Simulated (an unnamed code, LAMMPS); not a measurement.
**A ladder of settings on liquid Al2O3 at 2400 K (105 atoms)**

One fixed geometry of liquid Al2O3 at 2400 K (105 atoms) is solved on a ladder of settings. A setting counts as converged where the r.m.s. difference of forces stays under 1 % of the r.m.s. force.

Calculated with the unnamed code; Kohn-Sham DFT, PBE, PAW (set soft_2), plane waves.

## 1. The starting structure

The cell holds 105 atoms: 42 Al and 63 O. Its edges and angles: a = 10.676 Å, b = 10.676 Å, c = 10.676 Å, α = 90.0°, β = 90.0°, γ = 90.0°. 105 atoms (42 Al, 63 O) placed at random at 2.92 g/cm³, melted at 4500 K for 20 ps at fixed volume with the Morse and Coulomb pair potential with partial charges (Pedone, Malavasi, Menziani, Cormack and Segre, J. Phys. Chem. B 110, 11780 (2006)). Snapshot at the end of a hold of 20 ps at 2400 K and fixed volume.

Limits known from the start: The starting topology of bonds comes from the classical model, and needn't be the one that DFT or experiment would give. Only the Γ point is sampled, in a cell whose shortest periodic width is 11 Å.

## 2. How the cell was made

A classical potential makes the cell.

This step: classical MD, Morse and Coulomb pair potential with partial charges (Pedone, Malavasi, Menziani, Cormack and Segre, J. Phys. Chem. B 110, 11780 (2006)) (LAMMPS 22 Jul 2025 - Update 4).

in.lmp reads:

```
# melt-quench of Al42O63
units metal
atom_style charge
boundary p p p
region box block 0 10.6756 0 10.6756 0 10.6756
create_box 2 box
mass 1 26.9815   # Al
mass 2 15.9990   # O
create_atoms 1 random 42 642318 NULL overlap 1.5 maxtry 2000
create_atoms 2 random 63 642325 NULL overlap 1.5 maxtry 2000
pair_style hybrid/overlay pedone 5.5 coul/long 8.0
pair_coeff * * coul/long
pair_coeff 1 2 pedone 0.361581 1.900442 2.164818 0.9   # Al-O
pair_coeff 2 2 pedone 0.042395 1.379316 3.618701 22   # O-O
set type 1 charge 1.8
set type 2 charge -1.2
kspace_style pppm 1.0e-4
neigh_modify delay 0 every 1 check yes
thermo_style custom step time temp pe press density
thermo_modify norm yes
timestep 0.002
thermo 100
min_style cg
minimize 1e-4 1e-4 200 2000
reset_timestep 0
velocity all create 4500 642319 mom yes dist gaussian
fix lim all nve/limit 0.05
fix lan all langevin 4500 4500 0.2 642320 zero yes
thermo 500
run 1000 post no
unfix lim
unfix lan
thermo 1666
fix md all nvt temp 4500 4500 0.2
run 10000 post no
unfix md
thermo 1666
fix md all nvt temp 4500 2400 0.2
run 5000 post no
unfix md
compute msd all msd com yes
thermo 2500
fix md all nvt temp 2400 2400 0.2
run 10000 post no
print "== T2400: mean square displacement over the hold $(c_msd[4]:%.2f) A^2"
unfix md
uncompute msd
write_dump all custom T2400.dump id type xs ys zs modify sort id
```

Launch:

```console
$ lmp -in in.lmp -log none -nocite
```

Numbers of over 12 decimals in the logs are rounded to 6 here.

Output:

```text
LAMMPS (22 Jul 2025 - Update 4)
Created orthogonal box = (0 0 0) to (10.6756 10.6756 10.6756)
Created 42 atoms
Created 63 atoms
PPPM initialization ...
  G vector (1/distance) = 0.38433252
  grid = 12 12 12
  estimated relative force accuracy = 4.974365e-05
   Step          Time           Temp          PotEng         Press         Density
         0   0              0             -2.957401       632125.74      2.9222765
        75   0.15           0             -13.439458     -85183.748      2.9222765
75 steps with 105 atoms
Minimization stats:
  Stopping criterion = energy tolerance
  Energy initial, next-to-last, final =
      -2.9574010468615  -13.4384189956391  -13.4394578481977
  Force two-norm initial, final = 289.14014 1.8209282
  Iterations, force evaluations = 75 94
   Step          Time           Temp          PotEng         Press         Density
[... 8 lines left out ...]
      4998   9.996          4001.5393     -12.725674      24679.357      2.9222765
      6664   13.328         3781.692      -12.826473     -20930.17       2.9222765
      8330   16.66          4839.4259     -12.780157      34146.9        2.9222765
      9996   19.992         4120.4495     -12.840742     -12122.798      2.9222765
[... 1 line left out ...]
10000 steps with 105 atoms
   Step          Time           Temp          PotEng         Press         Density
[... 5 lines left out ...]
5000 steps with 105 atoms
   Step          Time           Temp          PotEng         Press         Density
[... 2 lines left out ...]
     20000   40             2145.3695     -13.142875     -80370.123      2.9222765
     22500   45             2391.4713     -13.162188     -34325.086      2.9222765
     25000   50             2328.99       -13.166733     -30006.293      2.9222765
     26000   52             2250.2814     -13.133501     -53318.781      2.9222765
10000 steps with 105 atoms
== T2400: mean square displacement over the hold 27.44 A^2
```

## 3. Plane-wave single point

This run is the reference for what follows, at a cutoff of 420 eV.

input.yaml reads:

```yaml
crystal:
  lattice:
    - [10.6756, 0.0, 0.0]
    - [0.0, 10.6756, 0.0]
    - [0.0, 0.0, 10.6756]
  atoms:
    - { symbol: Al, position: [0.60576, 0.88668, 0.61649] }
    - { symbol: Al, position: [0.84633, 0.25531, 0.21184] }
    - { symbol: Al, position: [0.17458, 0.59835, 0.1749] }
    - { symbol: Al, position: [0.10382, 0.3831, 0.30899] }
    - { symbol: Al, position: [0.28757, 0.87726, 0.21335] }
    - { symbol: Al, position: [0.66831, 0.86355, 0.15048] }
    - { symbol: Al, position: [0.98207, 0.63684, 0.79708] }
    - { symbol: Al, position: [0.80848, 0.55943, 0.19835] }
    - { symbol: Al, position: [0.789, 0.02789, 0.37325] }
    - { symbol: Al, position: [0.05762, 0.1149, 0.3043] }
    - { symbol: Al, position: [0.19796, 0.47552, 0.94042] }
    - { symbol: Al, position: [0.24144, 0.26542, 0.12444] }
    - { symbol: Al, position: [0.41481, 0.33752, 0.76715] }
    - { symbol: Al, position: [0.05192, 0.87636, 0.78776] }
    - { symbol: Al, position: [0.49005, 0.36989, 0.08433] }
    - { symbol: Al, position: [0.48011, 0.0996, 0.17728] }
    - { symbol: Al, position: [0.35308, 0.4665, 0.35952] }
    - { symbol: Al, position: [0.0101, 0.53768, 0.50399] }
    - { symbol: Al, position: [0.45055, 0.61061, 0.59778] }
    - { symbol: Al, position: [0.66788, 0.42507, 0.3803] }
    - { symbol: Al, position: [0.53098, 0.23405, 0.40389] }
    - { symbol: Al, position: [0.1996, 0.96827, 0.98798] }
    - { symbol: Al, position: [0.49033, 0.64759, 0.25955] }
    - { symbol: Al, position: [0.79237, 0.63031, 0.60691] }
    - { symbol: Al, position: [0.05213, 0.86019, 0.25855] }
    - { symbol: Al, position: [0.21699, 0.20551, 0.86403] }
    - { symbol: Al, position: [0.27236, 0.21251, 0.53939] }
    - { symbol: Al, position: [0.64374, 0.68118, 0.84484] }
    - { symbol: Al, position: [0.43705, 0.58264, 0.96676] }
    - { symbol: Al, position: [0.31453, 0.89322, 0.72165] }
    - { symbol: Al, position: [0.3874, 0.9739, 0.41789] }
    - { symbol: Al, position: [0.00177, 0.32967, 0.70367] }
    - { symbol: Al, position: [0.47452, 0.88536, 0.9393] }
    - { symbol: Al, position: [0.0739, 0.96664, 0.55205] }
    - { symbol: Al, position: [0.81394, 0.7405, 0.34895] }
    - { symbol: Al, position: [0.90127, 0.06351, 0.002] }
    - { symbol: Al, position: [0.84981, 0.74673, 0.03377] }
    - { symbol: Al, position: [0.7428, 0.23026, 0.92406] }
    - { symbol: Al, position: [0.84802, 0.08407, 0.68742] }
    - { symbol: Al, position: [0.73157, 0.29904, 0.62322] }
    - { symbol: Al, position: [0.76558, 0.47483, 0.89596] }
    - { symbol: Al, position: [0.28478, 0.72597, 0.47211] }
    - { symbol: O, position: [0.56924, 0.26955, 0.76034] }
    - { symbol: O, position: [0.769, 0.04768, 0.55402] }
    - { symbol: O, position: [0.07978, 0.54427, 0.86692] }
    - { symbol: O, position: [0.67357, 0.58634, 0.29896] }
    - { symbol: O, position: [0.29265, 0.22898, 0.70368] }
    - { symbol: O, position: [0.81407, 0.95323, 0.06143] }
    - { symbol: O, position: [0.26674, 0.36614, 0.45631] }
    - { symbol: O, position: [0.87088, 0.21234, 0.08197] }
    - { symbol: O, position: [0.26513, 0.4545, 0.24924] }
    - { symbol: O, position: [0.05565, 0.01306, 0.92854] }
    - { symbol: O, position: [0.39687, 0.1291, 0.45301] }
    - { symbol: O, position: [0.05003, 0.72878, 0.65993] }
    - { symbol: O, position: [0.52183, 0.99772, 0.06562] }
    - { symbol: O, position: [0.37069, 0.72467, 0.27752] }
    - { symbol: O, position: [0.81379, 0.10202, 0.842] }
    - { symbol: O, position: [0.47336, 0.51117, 0.12043] }
    - { symbol: O, position: [0.63787, 0.29791, 0.03352] }
    - { symbol: O, position: [0.61162, 0.14455, 0.29514] }
    - { symbol: O, position: [0.78493, 0.38478, 0.26003] }
    - { symbol: O, position: [0.00449, 0.49703, 0.66088] }
    - { symbol: O, position: [0.47241, 0.7228, 0.9021] }
    - { symbol: O, position: [0.22117, 0.97467, 0.61802] }
    - { symbol: O, position: [0.13698, 0.24204, 0.23617] }
    - { symbol: O, position: [0.8966, 0.61342, 0.44387] }
    - { symbol: O, position: [0.97881, 0.96503, 0.6713] }
    - { symbol: O, position: [0.87742, 0.12919, 0.2984] }
    - { symbol: O, position: [0.69246, 0.77068, 0.96328] }
    - { symbol: O, position: [0.43317, 0.57486, 0.43605] }
    - { symbol: O, position: [0.88976, 0.71532, 0.1982] }
    - { symbol: O, position: [0.16431, 0.60738, 0.41712] }
    - { symbol: O, position: [0.13357, 0.12962, 0.46717] }
    - { symbol: O, position: [0.00591, 0.38541, 0.41193] }
    - { symbol: O, position: [0.20744, 0.86598, 0.83775] }
    - { symbol: O, position: [0.32987, 0.87475, 0.03858] }
    - { symbol: O, position: [0.3537, 0.74938, 0.61116] }
    - { symbol: O, position: [0.11443, 0.97653, 0.18422] }
    [... 21 atom lines left out ...]
    - { symbol: O, position: [0.89834, 0.23982, 0.61943] }
    - { symbol: O, position: [0.60129, 0.73843, 0.69417] }
    - { symbol: O, position: [0.05534, 0.527, 0.16661] }
    - { symbol: O, position: [0.74037, 0.4848, 0.57822] }
    - { symbol: O, position: [0.51037, 0.91196, 0.49784] }
    - { symbol: O, position: [0.99815, 0.94907, 0.39056] }
kpoints:
  mp_grid: { grid: [1, 1, 1] }
hamiltonian:
  xc: pbe
scf:
  occupations: { method: fermi_dirac, width: 0.207 }
output:
  forces: true
  stress: true
  populations: true
  dos:
    method: { smearing: { sigma: 0.15 } }
    de: 0.1
    projected: { site_lists: { Al: [Al], O: [O] } }
  eigenvalues: true
  write_density: true
  write_potential: true
  volumetric_format: npy
  elf: true
```

Launch:

```console
$ dft run input.yaml --threads 4 --pin off --max-ram 8192MiB --backend cpu --events-out ev --progress --plain --runs-dir out
```

Output:

```text
band count auto-derived: 372 (N_el = 504.0; filled up to band 252; 357 by the electrons, moments and atoms)
Engine: dft, aarch64-unknown-linux-gnu
Pseudopotentials: kind: paw
Pseudopotential: Al, paw, valence charge 3, recommended cutoff 420 eV (normal), Al.paw
Pseudopotential: O, paw, valence charge 6, recommended cutoff 420 eV (normal), O.paw
[... 5 lines on functional and potentials left out ...]
Crystal: 105 atoms, lattice volume = 1216.681 Å³
Basis set: ecut = 420 eV, 23847 PW (Γ), exchange–correlation on 144×144×144 points (8 copies of the dense FFT grid, shifted against one another)
Bands: 372, of which v1, the nominal top of the filled ones, is band 252 counted from 1 (251 counted from 0)
Symmetry: 1 space group operations
Space group: P1 (ITA 1), of the structure as read, at distance tolerance 1.1e-4 Å
k-points: 1
[... 5 lines on functional and potentials left out ...]
Initial density: superposition of atomic densities (neutral atoms: chi_scale 0, normalization atom), corrected by the library's trained network
Initial wavefunctions: pseudopotential atomic-orbital guess
Functional: x = pbe(κ = 0.804, μ = 0.219515), c = pbe(β = 0.066725)
SCF iter   1: F=—  HF=-58415.277073 eV  |F-HF|=—  |Δ(HF+E_count)|=         —  Δρ=3.46e-3  dr2=1.69e-1  ethr=1.77e-3  ⟨swp⟩=5.0  Hψ=1584  notcnv=0  defer=51
preconditioner: auto → Resta (q_TF=auto, 2.356 Å⁻¹)  ε∞=3.5  [insulator: Δε(μ)=1.522 eV  Ē_g=15.019 eV  σ=0.207 eV  W_gap=0.95  n_scr=256 (ndim 8)  ℏωp=23.9 eV  f_vac=0.035  D(μ)=0.62/eV (n_scr^D=0)  ε∞_Penn≈3.5]
SCF iter   2: F=—  HF=-58415.260472 eV  |F-HF|=—  |Δ(HF+E_count)|=   1.66e-2  Δρ=1.89e-3  dr2=3.86e-2  ethr=3.36e-5  ⟨swp⟩=2.0  Hψ=547  notcnv=0  defer=51
SCF iter   3: F=—  HF=-58415.263037 eV  |F-HF|=—  |Δ(HF+E_count)|=   2.57e-3  Δρ=8.37e-4  dr2=1.19e-2  ethr=7.67e-6  ⟨swp⟩=3.0  Hψ=497  notcnv=0  defer=51
SCF iter   4: F=—  HF=-58415.263380 eV  |F-HF|=—  |Δ(HF+E_count)|=   3.43e-4  Δρ=3.48e-4  dr2=1.53e-3  ethr=2.36e-6  ⟨swp⟩=2.0  Hψ=500  notcnv=0  defer=51
SCF iter   5: F=—  HF=-58415.263398 eV  |F-HF|=—  |Δ(HF+E_count)|=   1.74e-5  Δρ=1.97e-4  dr2=4.71e-4  ethr=3.04e-7  ⟨swp⟩=2.0  Hψ=500  notcnv=0  defer=51
SCF iter   6: F=—  HF=-58415.263457 eV  |F-HF|=—  |Δ(HF+E_count)|=   5.93e-5  Δρ=8.82e-5  dr2=9.61e-5  ethr=9.34e-8  ⟨swp⟩=2.0  Hψ=496  notcnv=0  defer=51
SCF iter   7: F=—  HF=-58415.264819 eV  |F-HF|=—  |Δ(HF+E_count)|=   1.36e-3  Δρ=3.04e-5  dr2=1.27e-5  ethr=1.91e-8  ⟨swp⟩=2.0  Hψ=624  notcnv=0  defer=51
SCF iter   8: F=—  HF=-58415.264826 eV  |F-HF|=—  |Δ(HF+E_count)|=   7.01e-6  Δρ=1.50e-5  dr2=3.03e-6  ethr=2.52e-9  ⟨swp⟩=2.0  Hψ=502  notcnv=0  defer=51
SCF iter   9: F=—  HF=-58415.264828 eV  |F-HF|=—  |Δ(HF+E_count)|=   1.94e-6  Δρ=6.01e-6  dr2=5.11e-7  ethr=6.01e-10  ⟨swp⟩=2.0  Hψ=511  notcnv=0  defer=51
SCF iter  10: F=-58415.264829 eV  HF=-58415.264829 eV  |F-HF|=5.46e-8  |Δ(HF+E_count)|=   4.75e-7  Δρ=2.33e-6  dr2=7.41e-8  ethr=1.98e-11  ⟨swp⟩=18.0  Hψ=3025  notcnv=0
SCF 1 converged in 10 iterations: F = -58415.264829 eV  dr2 = 7.41e-8
  greatest PAW one-centre occupation: 0.872 electrons in one spin orbital (limit 2), on the O atom at site 96 (counted from 0), in its partial waves of l = 0
SCF converged after 10 iterations
Free energy (F): -58415.264829 eV
Harris-Foulkes:  -58415.264829 eV  (|F-HF|=5.46e-8)
Internal energy: -58415.108311 eV  (E = F + TS)
E sigma→0 (E₀):  -58415.186570 eV
Entropy (-TS):   -0.156518 eV (-1.491 meV/atom)
Fermi energy:    6.380110 eV
--- Per-component energies (eV) ---
  E_band       = -984.422495
  E_kinetic    = 12262.124724
  E_local      = -28220.267662  (includes V_loc(G=0)·N_el)
  E_nonlocal   = 3443.986500
  E_hartree    = 10601.562891
  E_xc         = -6375.981525
  E_vxc        = -7223.410638  (∫ρ·V_xc dr)
  E_paw        = -29630.433705  (= ΣΔE_a)
  E_vpaw       = -2450.143566  (= ΣTr[D̂ρ^β])
  E_aug_tail   = 0.158104  (compensation charges beyond the density's cutoff)
  E_ewald      = -20496.257639
  E_smearing   = -0.156518  (= −TS)
  E_closure    = 0.000000  (closes the sum)
  Σ components = -58415.264829   (vs F -58415.264829, Δ=0.00e0)
--- Forces (eV/Å), atoms counted from 1 ---
  atom   1  Al     0.18758678    -0.38961912     0.41540875
  atom   2  Al    -2.56283480     1.94985928     7.13138162
  atom   3  Al     8.61511246     4.31544979     1.80916592
  atom   4  Al     6.87708360     4.20272833    -4.23844275
  atom   5  Al     1.32553108    -3.55328597    -0.26067775
  atom   6  Al     4.89201170     7.60733308    -3.28419643
  atom   7  Al     0.45190439     1.47152097    -3.60772374
  atom   8  Al     1.62947019    -2.64794052    -1.29880072
  atom   9  Al    -2.37576275    -0.24089338     4.47787860
  atom  10  Al     0.65693206    -2.38501160     3.37710716
  atom  11  Al     0.80237264     3.51443512     0.76675327
  atom  12  Al     1.65296557     0.57336773    -2.42812805
  atom  13  Al     2.32010906     1.72819010    -2.07433821
  atom  14  Al    -1.33364589    -2.13156120     1.02279570
[...]
atom 104  O     -0.06001578    -0.10755006    -1.17273147
  atom 105  O     -0.19869835    -0.88349344     0.47978948
  max |Σ_I F_I| component: 2.12e-4 eV/Å
--- Stress (GPa, compression-positive) ---
        5.132040      -1.174154       2.384193
       -1.174152       8.315401      -0.321486
        2.384182      -0.321497       3.724767
  P = ⅓ Tr σ = 5.7241 GPa (57.241 kbar)
--- Band table (eV) ---
  k-point 0: bands = ["-15.4207", "-15.1053", "-14.7753", "-14.6822", [... 356 levels ...], "15.7195", "15.7782", "15.7917", "15.8348", "15.8876", "15.9077", "15.9567", "15.9741", "16.0492", "16.1594", "16.1844", "16.2460"]
--- Löwdin populations: 105 sites ---
  site symbol       q [e]
     0     Al      1.6905
     1     Al      1.5134
     2     Al      1.6346
[...]
104      O      6.7842
  spilling = 0.008786 (of n_electrons = 504.000000)
```

Run time: 19 s. Hardware: 4 threads of Arm Neoverse V2, shared host; peak memory 1.5 GiB; 71 s of CPU time.

In the SCF lines HF is the Harris–Foulkes energy and dr2 the Hartree energy of the density residual, in eV; the loop may stop once dr2 is under the threshold and the program's other checks hold. Hψ counts applications of the Hamiltonian.

Read from the output:

```
free energy                                      : -58415.2648 eV
free energy per atom                             : -556.3359 eV/atom
SCF cycles                                       : 10
pressure                                         : 5.724 GPa
r.m.s. force component                           : 2.735 eV/Å
longest force                                    : 12.76 eV/Å
Fermi energy                                     : 6.38 eV
gap (highest filled to lowest empty level) : 1.466 eV
levels partly filled by over 2 per cent          : 2
spilling of the projection                       : 0.008786
```

The r.m.s. force component of 2.7 eV/Å and the pressure of 5.7 GPa set the scale for the differences below.

[end of part 1 of 4]

[Logs are printed without paths, hosts, clocks, repeated set-up lines and the standing remarks that a program may print on its own settings, such as how far it seeks lower states.]

[Hosts, paths, dates, database ids (printed as entryN), source tags and the programs' standing remarks are cut or masked in the printed files.]
